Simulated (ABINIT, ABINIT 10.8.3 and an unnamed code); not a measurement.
# Do two plane-wave codes agree on LiCl (Fm-3m)?

At matched settings, how closely do two programs agree for LiCl (Fm-3m)?

Calculated with ABINIT 10.8.3 and the unnamed code; PBE and many-body steps on it, plane waves.

### Step 1. The starting structure

It takes space group Fm-3m (No. 225, cubic). The conventional cell has a = 5.143 Å, b = 5.143 Å, c = 5.143 Å, α = 90.00°, β = 90.00°, γ = 90.00°. Nearest to Li lie 6 Cl at 2.57 Å. Nearest to Cl lie 6 Li at 2.57 Å. Farther neighbours and most contacts between anions are not listed.

Coordinates:

```cif
data_structure
_symmetry_space_group_name_H-M 'Fm-3m'
_symmetry_Int_Tables_number 225
_cell_length_a 5.1430
_cell_length_b 5.1430
_cell_length_c 5.1430
_cell_angle_alpha 90.000
_cell_angle_beta 90.000
_cell_angle_gamma 90.000
_cell_volume 136.03
loop_
_atom_site_label
_atom_site_type_symbol
_atom_site_symmetry_multiplicity
_atom_site_Wyckoff_symbol
_atom_site_fract_x
_atom_site_fract_y
_atom_site_fract_z
_atom_site_occupancy
Li1 Li 4 a 0.00000 0.00000 0.00000 1
Cl1 Cl 4 b 0.50000 0.00000 0.00000 1
```

The cell and positions come from the Crystallography Open Database and are kept as given unless a step says otherwise.

### Step 2. Empty states on the mesh, 6×6×6 mesh, 630 bands

This step: ABINIT 10.8.3; DFT, PBE, plane waves, norm-conserving pseudopotentials.

The sums over transitions need many empty states on a uniform mesh; this step solves for them.

Input file run.abi:

```
acell 3*1.0 Angstrom
rprim 
  0.000000000000 2.571500000000 2.571500000000
  2.571500000000 0.000000000000 2.571500000000
  2.571500000000 2.571500000000 -0.000000000000
ntypat 2
znucl 3 17
natom 2
typat 1 2
xred 
  0.000000000000 0.000000000000 0.000000000000
  0.500000000000 0.500000000000 0.500000000000
pp_dirpath "pseudos"
pseudos "Li.upf, Cl.upf"
ecut 33
ngkpt 6 6 6
nshiftk 1
shiftk 0 0 0
kptopt 1
chksymbreak 0
irdden 1
istwfk *1
nband 630
prtvol 0
optdriver 6
gwr_task "HDIAGO"
paral_kgb 0
occopt 1
indata_prefix "in"
outdata_prefix "out"
tmpdata_prefix "tmp"
```

Run with:

```console
> OMP_NUM_THREADS=1 mpirun -n 4 abinit run.abi > log
```

Log:

```text
.Version 10.8.3 of ABINIT. v10.8.2 released Aug 2026.

 Symmetries : space group Fm -3 m (#225); Bravais cF (face-center cubic)
[... echo of the input left out ...]
== DATASET  1 ==================================================================
-   mpi_nproc: 4, omp_nthreads: 1 (-1 if OMP is not activated)

--- !DatasetInfo
iteration_state: {dtset: 1, }
dimensions: {natom: 2, nkpt: 16, mband: 630, nsppol: 1, nspinor: 1, nspden: 1, mpw: 2092, }
cutoff_energies: {ecut:  33.0, pawecutdg:  -1.0, }
[...]
Direct band gap semiconductor
 Fundamental gap:     6.285 (eV)
   VBM:     0.193 (eV) at k: [ 0.0000E+00,  0.0000E+00,  0.0000E+00]
   CBM:     6.477 (eV) at k: [ 0.0000E+00,  0.0000E+00,  0.0000E+00]
 Direct gap:         6.285 (eV) at k: [ 0.0000E+00,  0.0000E+00,  0.0000E+00]

== END DATASET(S) ==============================================================
================================================================================

 -outvars: echo values of variables after computation  --------
           etotal      0.0000000000E+00
            nband         630
             nkpt          16
          spgroup         225
 [... the other variables as echoed above ...]

 Calculation completed.
```

Elapsed: 26 s, on 4 MPI ranks of Intel Xeon Platinum 8375C at 2.90GHz (Ice Lake), shared host; peak memory 1.3 GiB.

This step gave:

```
gap                                                           : 6.285 eV
k of the valence top                                          : 0, 0, 0
k of the conduction bottom                                    : 0, 0, 0
least direct gap                                              : 6.285 eV
k points computed                                             : 16
lowest point of the top converged band, above the valence top : 388.3054 eV
```

On this mesh the gap is 6.285 eV.

The density comes from a self-consistent run that is not shown.

### Step 3. Screening, 6×6×6 mesh, 256 bands, screening to 283 eV

The RPA dielectric matrix is built and inverted for each q.

This step: RPA screening on PBE, plane waves, norm-conserving pseudopotentials.

Edit run.abi of step 2 so:

```diff
@@ -20,10 +20,11 @@
 chksymbreak 0
-irdden 1
 istwfk *1
-nband 630
-prtvol 0
-optdriver 6
-gwr_task "HDIAGO"
-paral_kgb 0
 occopt 1
+irdwfk 1
+optdriver 3
+nband 256
+ecuteps 10.4
+inclvkb 2
+awtr 1
+symchi 1
 indata_prefix "in"
```

Log:

```text
.Version 10.8.3 of ABINIT. v10.8.2 released Aug 2026.

 Symmetries : space group Fm -3 m (#225); Bravais cF (face-center cubic)
[... echo of the input left out ...]
== DATASET  1 ==================================================================
-   mpi_nproc: 4, omp_nthreads: 1 (-1 if OMP is not activated)

--- !DatasetInfo
iteration_state: {dtset: 1, }
dimensions: {natom: 2, nkpt: 16, mband: 256, nsppol: 1, nspinor: 1, nspden: 1, mpw: 2092, }
cutoff_energies: {ecut:  33.0, pawecutdg:  -1.0, }
electrons: {nelect:   1.00000000E+01, charge:   0.00000000E+00, occopt:   1.00000000E+00, tsmear:   1.00000000E-02, }

 SCREENING: Calculation of the susceptibility and dielectric matrices

 Based on a program developped by R.W. Godby, V. Olevano, G. Onida, and L. Reining.
 Incorporated in ABINIT by V. Olevano, G.-M. Rignanese, and M. Torrent.
.Using double precision arithmetic ; gwpc =  8

[... cell and pseudopotentials left out ...]
--------------------------------------------------------------------------------

 ==== K-mesh for the wavefunctions ====
 Number of points in the irreducible wedge :    16
[... list of points left out ...]
 Together with 48 symmetry operations and time-reversal symmetry
 yields   216 points in the full Brillouin Zone.

 ==== Q-mesh for the screening function ====
 Number of points in the irreducible wedge :    16
[... list of points left out ...]
 Together with 48 symmetry operations and time-reversal symmetry
 yields   216 points in the full Brillouin Zone.

 setmesh: FFT mesh size selected  =    27x   27x   27
          total number of points  =        19683

 vcoul_init : cutoff-mode = AUXILIARY_FUNCTION
 q-points for optical limit:   1
     1)      0.000010    0.000020    0.000030

- screening: taking advantage of time-reversal symmetry
- Maximum band index for partially occupied states nbvw = 5
- Remaining bands to be divided among processors   nbcw = 251
- Number of bands treated by each node ~62

 Number of electrons calculated from density =   10.0000; Expected =   10.0000
 average of density, n =  0.043573
 r_s =    1.7629
 omega_plasma =   20.1355 [eV]

 calculating chi0 at frequencies [eV] :
  1    0.000000E+00    0.000000E+00
  2    0.000000E+00    2.013550E+01

--------------------------------------------------------------------------------
  q-point number  1        q = ( 0.000000, 0.000000, 0.000000) [r.l.u.]
--------------------------------------------------------------------------------
[... chi0 elements left out ...]
 For q-point:  0.000010 0.000020 0.000030
  dielectric constant =   2.7540
  dielectric constant without local fields =   3.2521

  Average fulfillment of the sum rule on Im[epsilon] for q-point    1 :     91.76  [%]
[... wings left out ...]
  q-point number  2        q = ( 0.166667, 0.000000, 0.000000) [r.l.u.]
--------------------------------------------------------------------------------
[... chi0 elements left out ...]
  Average fulfillment of the sum rule on Im[epsilon] for q-point    2 :     93.83  [%]

 [... 14 further q-points ...]
```

The job ended after 3.1 min (4 MPI ranks; peak memory 2 GiB; 12 min of CPU time).

Numbers from this step:

```
ε∞ with local fields, on this mesh, along the program's q direction : 2.754
the same without local fields                                       : 3.252
plasma frequency                                                    : 20.14 eV
plane waves in the screening matrix                                 : 339
```

Local fields lower ε∞ by 15 %.

### Step 4. ABINIT, norm-conserving, Godby-Needs plasmon pole

The self-energy is evaluated for the states that the input lists, and the levels follow from it, in one-shot runs by the linearised quasiparticle equation.

This step: G0W0 on PBE, plane waves, norm-conserving pseudopotentials.

Edit run.abi of step 3 so:

```diff
@@ -23,8 +23,15 @@
 irdwfk 1
-optdriver 3
+optdriver 4
 nband 256
+gwcalctyp 0
+ecutsigx 33
+symsigma 1
+nkptgw 1
+kptgw 
+  0.0000000000 0.0000000000 0.0000000000
+bdgw 
+  3 9
 ecuteps 10.4
-inclvkb 2
-awtr 1
-symchi 1
+irdscr 1
+ppmodel 1
 indata_prefix "in"
```

Log:

```text
.Version 10.8.3 of ABINIT. v10.8.2 released Aug 2026.

 Symmetries : space group Fm -3 m (#225); Bravais cF (face-center cubic)
[... echo of the input left out ...]
== DATASET  1 ==================================================================
-   mpi_nproc: 4, omp_nthreads: 1 (-1 if OMP is not activated)

--- !DatasetInfo
iteration_state: {dtset: 1, }
dimensions: {natom: 2, nkpt: 16, mband: 256, nsppol: 1, nspinor: 1, nspden: 1, mpw: 2092, }
cutoff_energies: {ecut:  33.0, pawecutdg:  -1.0, }
electrons: {nelect:   1.00000000E+01, charge:   0.00000000E+00, occopt:   1.00000000E+00, tsmear:   1.00000000E-02, }

 SIGMA: Calculation of the GW corrections

 Based on a program developped by R.W. Godby, V. Olevano, G. Onida, and L. Reining.
 Incorporated in ABINIT by V. Olevano, G.-M. Rignanese, and M. Torrent.
.Using double precision arithmetic ; gwpc =  8

[... cell and pseudopotentials left out ...]
--------------------------------------------------------------------------------

 ==== K-mesh for the wavefunctions ====
 Number of points in the irreducible wedge :    16
[... list of points left out ...]
 Together with 48 symmetry operations and time-reversal symmetry
 yields   216 points in the full Brillouin Zone.

 ==== Q-mesh for screening function ====
 Number of points in the irreducible wedge :    16
[... list of points left out ...]
 Together with 48 symmetry operations and time-reversal symmetry
 yields   216 points in the full Brillouin Zone.

 vcoul_init : cutoff-mode = AUXILIARY_FUNCTION
 q-points for optical limit:   1
     1)      0.000010    0.000020    0.000030
 setmesh: FFT mesh size selected  =    36x   36x   36
          total number of points  =        46656

 Number of electrons calculated from density =   10.0000; Expected =   10.0000
 average of density, n =  0.043573
 r_s =    1.7629
 omega_plasma =   20.1355 [eV]

 === KS Band Gaps ===
  >>>> For spin  1
   Minimum direct gap =   6.2845 [eV], located at k-point      :   0.0000  0.0000  0.0000
   Fundamental gap    =   6.2845 [eV], Top of valence bands at :   0.0000  0.0000  0.0000
                                       Bottom of conduction at :   0.0000  0.0000  0.0000
 SIGMA fundamental parameters:
 PLASMON POLE MODEL  1
 number of plane-waves for SigmaX                 2085
 number of plane-waves for SigmaC and W            339
 number of plane-waves for wavefunctions          2085
 number of bands                                   256
 number of independent spin polarizations            1
 number of spinorial components                      1
 number of k-points in IBZ                          16
 number of q-points in IBZ                          16
 number of symmetry operations                      48
 number of k-points in BZ                          216
 number of q-points in BZ                          216
 number of frequencies for dSigma/dE                 9
 frequency step for dSigma/dE [eV]                0.25
 number of omega for Sigma on real axis              0
 max omega for Sigma on real axis  [eV]           0.00
 zcut for avoiding poles [eV]                     0.10

 EPSILON^-1 parameters (SCR file):
 dimension of the eps^-1 matrix on file            339
 dimension of the eps^-1 matrix used               339
 number of plane-waves for wavefunctions          2085
 number of bands                                   256
 number of q-points in IBZ                          16
 number of frequencies                               2
 number of real frequencies                          1
 number of imag frequencies                          1

 matrix elements of self-energy operator (all in [eV])

 Perturbative Calculation

--- !SelfEnergy_ee
iteration_state: {dtset: 1, }
kpoint     : [   0.000,    0.000,    0.000, ]
spin       : 1
KS_gap     :    6.285
QP_gap     :    9.030
Delta_QP_KS:    2.745
data: !SigmaeeData |
     Band     E0 <VxcDFT>   SigX SigC(E0)      Z dSigC/dE  Sig(E)    E-E0       E
        3   0.193 -14.693 -19.029   1.762   0.802  -0.247 -16.757  -2.064  -1.871
        4   0.193 -14.693 -19.029   1.762   0.802  -0.247 -16.757  -2.064  -1.871
        5   0.193 -14.693 -19.029   1.762   0.802  -0.247 -16.757  -2.064  -1.871
        6   6.477  -9.170  -4.732  -3.633   0.846  -0.181  -8.488   0.681   7.159
        7  11.985  -9.607  -4.365  -3.847   0.840  -0.191  -8.436   1.171  13.156
        8  11.985  -9.607  -4.365  -3.847   0.840  -0.191  -8.436   1.171  13.156
        9  11.985  -9.607  -4.365  -3.847   0.840  -0.191  -8.436   1.171  13.156

== END DATASET(S) ==============================================================
================================================================================

 -outvars: echo values of variables after computation  --------
           etotal      0.0000000000E+00
            nband         256
             nkpt          16
          spgroup         225
 [... the other variables as echoed above ...]

 Calculation completed.
```

Elapsed: 33 s, on 4 MPI ranks; peak memory 2.1 GiB; 2.2 min of CPU time.

Numbers from this step:

```
G0W0 gap on the points computed              : 9.03 eV
starting gap on the mesh                     : 6.285 eV
k of the valence top                         : 0, 0, 0
k of the conduction bottom                   : 0, 0, 0
Z at the valence top                         : 0.802
Z at the conduction bottom                   : 0.846
least direct G0W0 gap on the computed points : 9.03 eV
```

The gap on the mesh goes from 6.28 eV to 9.03 eV, a correction of +2.75 eV.

### Step 5. Screening, 6×6×6 mesh, 256 bands, screening to 283 eV

This step: RPA screening on PBE, plane waves, norm-conserving pseudopotentials.

Edit run.abi of step 4 so:

```diff
@@ -23,15 +23,14 @@
 irdwfk 1
-optdriver 4
+optdriver 3
 nband 256
-gwcalctyp 0
-ecutsigx 33
-symsigma 1
-nkptgw 1
-kptgw 
-  0.0000000000 0.0000000000 0.0000000000
-bdgw 
-  3 9
 ecuteps 10.4
-irdscr 1
-ppmodel 1
+inclvkb 2
+awtr 1
+symchi 1
+gwcalctyp 2
+nfreqre 16
+freqremax 40 eV
+nfreqim 8
+spmeth 1
+nomegasf 120
 indata_prefix "in"
```

Log:

```text
.Version 10.8.3 of ABINIT. v10.8.2 released Aug 2026.

 Symmetries : space group Fm -3 m (#225); Bravais cF (face-center cubic)
[... echo of the input left out ...]
== DATASET  1 ==================================================================
-   mpi_nproc: 4, omp_nthreads: 1 (-1 if OMP is not activated)

--- !DatasetInfo
iteration_state: {dtset: 1, }
dimensions: {natom: 2, nkpt: 16, mband: 256, nsppol: 1, nspinor: 1, nspden: 1, mpw: 2092, }
cutoff_energies: {ecut:  33.0, pawecutdg:  -1.0, }
electrons: {nelect:   1.00000000E+01, charge:   0.00000000E+00, occopt:   1.00000000E+00, tsmear:   1.00000000E-02, }

 SCREENING: Calculation of the susceptibility and dielectric matrices

 Based on a program developped by R.W. Godby, V. Olevano, G. Onida, and L. Reining.
 Incorporated in ABINIT by V. Olevano, G.-M. Rignanese, and M. Torrent.
.Using double precision arithmetic ; gwpc =  8

[... cell and pseudopotentials left out ...]
--------------------------------------------------------------------------------

 ==== K-mesh for the wavefunctions ====
 Number of points in the irreducible wedge :    16
[... list of points left out ...]
 Together with 48 symmetry operations and time-reversal symmetry
 yields   216 points in the full Brillouin Zone.

 ==== Q-mesh for the screening function ====
 Number of points in the irreducible wedge :    16
[... list of points left out ...]
 Together with 48 symmetry operations and time-reversal symmetry
 yields   216 points in the full Brillouin Zone.

 setmesh: FFT mesh size selected  =    27x   27x   27
          total number of points  =        19683

 vcoul_init : cutoff-mode = AUXILIARY_FUNCTION
 q-points for optical limit:   1
     1)      0.000010    0.000020    0.000030

- screening: taking advantage of time-reversal symmetry
- Maximum band index for partially occupied states nbvw = 5
- Remaining bands to be divided among processors   nbcw = 251
- Number of bands treated by each node ~62

 Number of electrons calculated from density =   10.0000; Expected =   10.0000
 average of density, n =  0.043573
 r_s =    1.7629
 omega_plasma =   20.1355 [eV]

 calculating chi0 at frequencies [eV] :
  1    0.000000E+00    0.000000E+00
  2    2.666667E+00    0.000000E+00
  3    5.333333E+00    0.000000E+00
[...]
23    0.000000E+00    5.128162E+01
 24    0.000000E+00    7.220509E+01

--------------------------------------------------------------------------------
  q-point number  1        q = ( 0.000000, 0.000000, 0.000000) [r.l.u.]
--------------------------------------------------------------------------------
[... chi0 elements left out ...]
  [... further frequencies ...]

 No. of calculated frequencies >  15, stop printing
 For q-point:  0.000010 0.000020 0.000030
  dielectric constant =   2.7836
  dielectric constant without local fields =   3.2920

  Average fulfillment of the sum rule on Im[epsilon] for q-point    1 :     91.77  [%]
[... wings left out ...]
  q-point number  2        q = ( 0.166667, 0.000000, 0.000000) [r.l.u.]
--------------------------------------------------------------------------------
[... chi0 elements left out ...]
  [... further frequencies ...]

 No. of calculated frequencies >  15, stop printing
  Average fulfillment of the sum rule on Im[epsilon] for q-point    2 :     93.84  [%]

 [... 14 further q-points ...]
```

The job ended after 10 min (4 MPI ranks; peak memory 2.5 GiB).

Numbers from this step:

| Quantity | Value |
| --- | --- |
| ε∞ with local fields, on this mesh, along the program's q direction | 2.784 |
| the same without local fields | 3.292 |
| plasma frequency | 20.14 eV |
| plane waves in the screening matrix | 339 |

(Continued in part 2 of 2.)

[Paths, hosts, dates, memory and timing lines, banners, echoed tables and standing remarks are left out of the program output.]

[Logs are printed without paths, hosts, clocks, repeated set-up lines and the standing remarks that a program may print on its own settings, such as how far it seeks lower states.]

[Runs of the session that timed out or met a known fault of the program may be left out.]

[Hosts, paths, dates, database ids (printed as entryN), source tags and the programs' standing remarks are cut or masked in the printed files.]

[G0W0 gaps are taken among the corrected bands and points alone; a level outside them can change the order at an edge.]

[Where the unnamed code stands beside ABINIT at settings called matched, ABINIT's density can come from a denser mesh and the files from another edition; pairs whose starting gaps differed by over 0.03 eV were left out, so agreement reads better than it is.]
